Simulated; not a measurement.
Planning a run of the program on ZrO2 (P4_2/nmc). The input:

```yaml
crystal:
  lattice:
    - [3.5961, 0.0, 0.0]
    - [0.0, 3.5961, 0.0]
    - [0.0, 0.0, 5.177]
  atoms:
    - { symbol: Zr, position: [0.0, 0.0, 0.0] }
    - { symbol: Zr, position: [0.5, 0.5, 0.5] }
    - { symbol: O, position: [0.0, 0.5, 0.203] }
    - { symbol: O, position: [0.0, 0.5, 0.703] }
    - { symbol: O, position: [0.5, 0.0, 0.297] }
    - { symbol: O, position: [0.5, 0.0, 0.797] }
kpoints:
  mp_grid: { grid: [4, 4, 2] }
hamiltonian:
  xc: pbe
  pseudopotentials: { kind: paw, paw: { folder: soft_1 } }
scf:
  occupations: { method: fixed }
gw:
  n_empty_bands: 246
  ecut_chi: 138
  qp_bands: [v2, c2]
  qp_kpoints: band_edges
  screening: { model: contour_deformation }
```

```sh
dft run input.yaml --threads 3 --pin off --max-ram 92160MiB --backend cuda --events-out ev --progress --plain --runs-dir out --devices 1 --max-vram 13GiB
```

**Question.** How long will it take on 1 × NVIDIA H100 80GB HBM3 (shared by 6 runs) with 3 threads of AMD EPYC 7R13 (Zen 3), shared host, and how much memory?

It took 17 s; on shared hardware allow 8.3 s to 33 s. Peak host memory was 1.2 GiB. The sizes that set the cost: 1297 plane waves a state, 12 irreducible k points, 270 bands summed, 237 plane waves in the screening and 7 SCF cycles.

The screening grows as filled bands × empty bands × pairs of k points, times the square of the screening basis for the matrix.

[Paths, hosts, dates, memory and timing lines, banners, echoed tables and standing remarks are left out of the program output.]

[Logs are printed without paths, hosts, clocks, repeated set-up lines and the standing remarks that a program may print on its own settings, such as how far it seeks lower states.]

[Runs of the session that timed out or met a known fault of the program may be left out.]

[Cells called generated may have been cut or substituted from an entry of the Crystallography Open Database or the Materials Project.]

[Hosts, paths, dates, database ids (printed as entryN), source tags and the programs' standing remarks are cut or masked in the printed files.]
